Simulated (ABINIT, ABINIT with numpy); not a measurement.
Entries from a set of simulations; values are calculated unless marked as measured.

```xyz
2
Lattice="-2.579 0.000 2.579 0.000 2.579 2.579 -2.579 2.579 0.000" Properties=species:S:1:pos:R:3 pbc="T T T" subject="KF (Carobbiite): electron–phonon self-energy of the band edges in ABINIT" method="DFT LDA, scalar-relativistic, plane waves, PseudoDojo norm-conserving pseudopotentials" program="ABINIT 10.8.3 and ABINIT with numpy post-processing" settings_of_one_run="cutoff 42 Ha, 6×6×6 k-mesh, fixed occupations" cost="12 runs, 87 min in all on 4 MPI ranks of Arm Neoverse V1, shared host (the runs of this entry)" notes="The program’s warnings: For k-point number: 1,
. The Fröhlich pole makes the plain sum converge as a + b/N at large N. The last two meshes, N = 24 and 32, extrapolate to a = -595 meV, against -599 meV with the analytic term on the densest mesh; coarser meshes do not yet follow the law. Without the analytic Fröhlich term at the zone centre the densest mesh gives -499 meV against -599 meV with it. The difference is the size of the analytic term on this mesh. Thermal expansion and anharmonic terms are left out, and cutoffs and meshes are modest." kohn_sham_gap="6.40 eV" zero_point_shift_of_the_gap_4x4x4_wavevectors="-998 meV on the mass shell, -690 meV linearised" zero_point_shift_of_the_gap_8x8x8_wavevectors="-705 meV on the mass shell, -392 meV linearised" zero_point_shift_of_the_gap_16x16x16_wavevectors="-614 meV on the mass shell, -254 meV linearised" zero_point_shift_of_the_gap_24x24x24_wavevectors="-602 meV on the mass shell, -207 meV linearised" zero_point_shift_of_the_gap_32x32x32_wavevectors="-599 meV on the mass shell, -184 meV linearised" shift_at_300_k_densest_mesh="-860 meV"
K     0.000    0.000    0.000
F    -2.579    2.579    2.579
```

[Launcher and loader lines and one remark on files are left out of these logs.]

[Logs are printed without paths, hosts, clocks, repeated set-up lines and the standing remarks that a program may print on its own settings, such as how far it seeks lower states.]

[Hosts, paths, dates, database ids (printed as entryN), source tags and the programs' standing remarks are cut or masked in the printed files.]
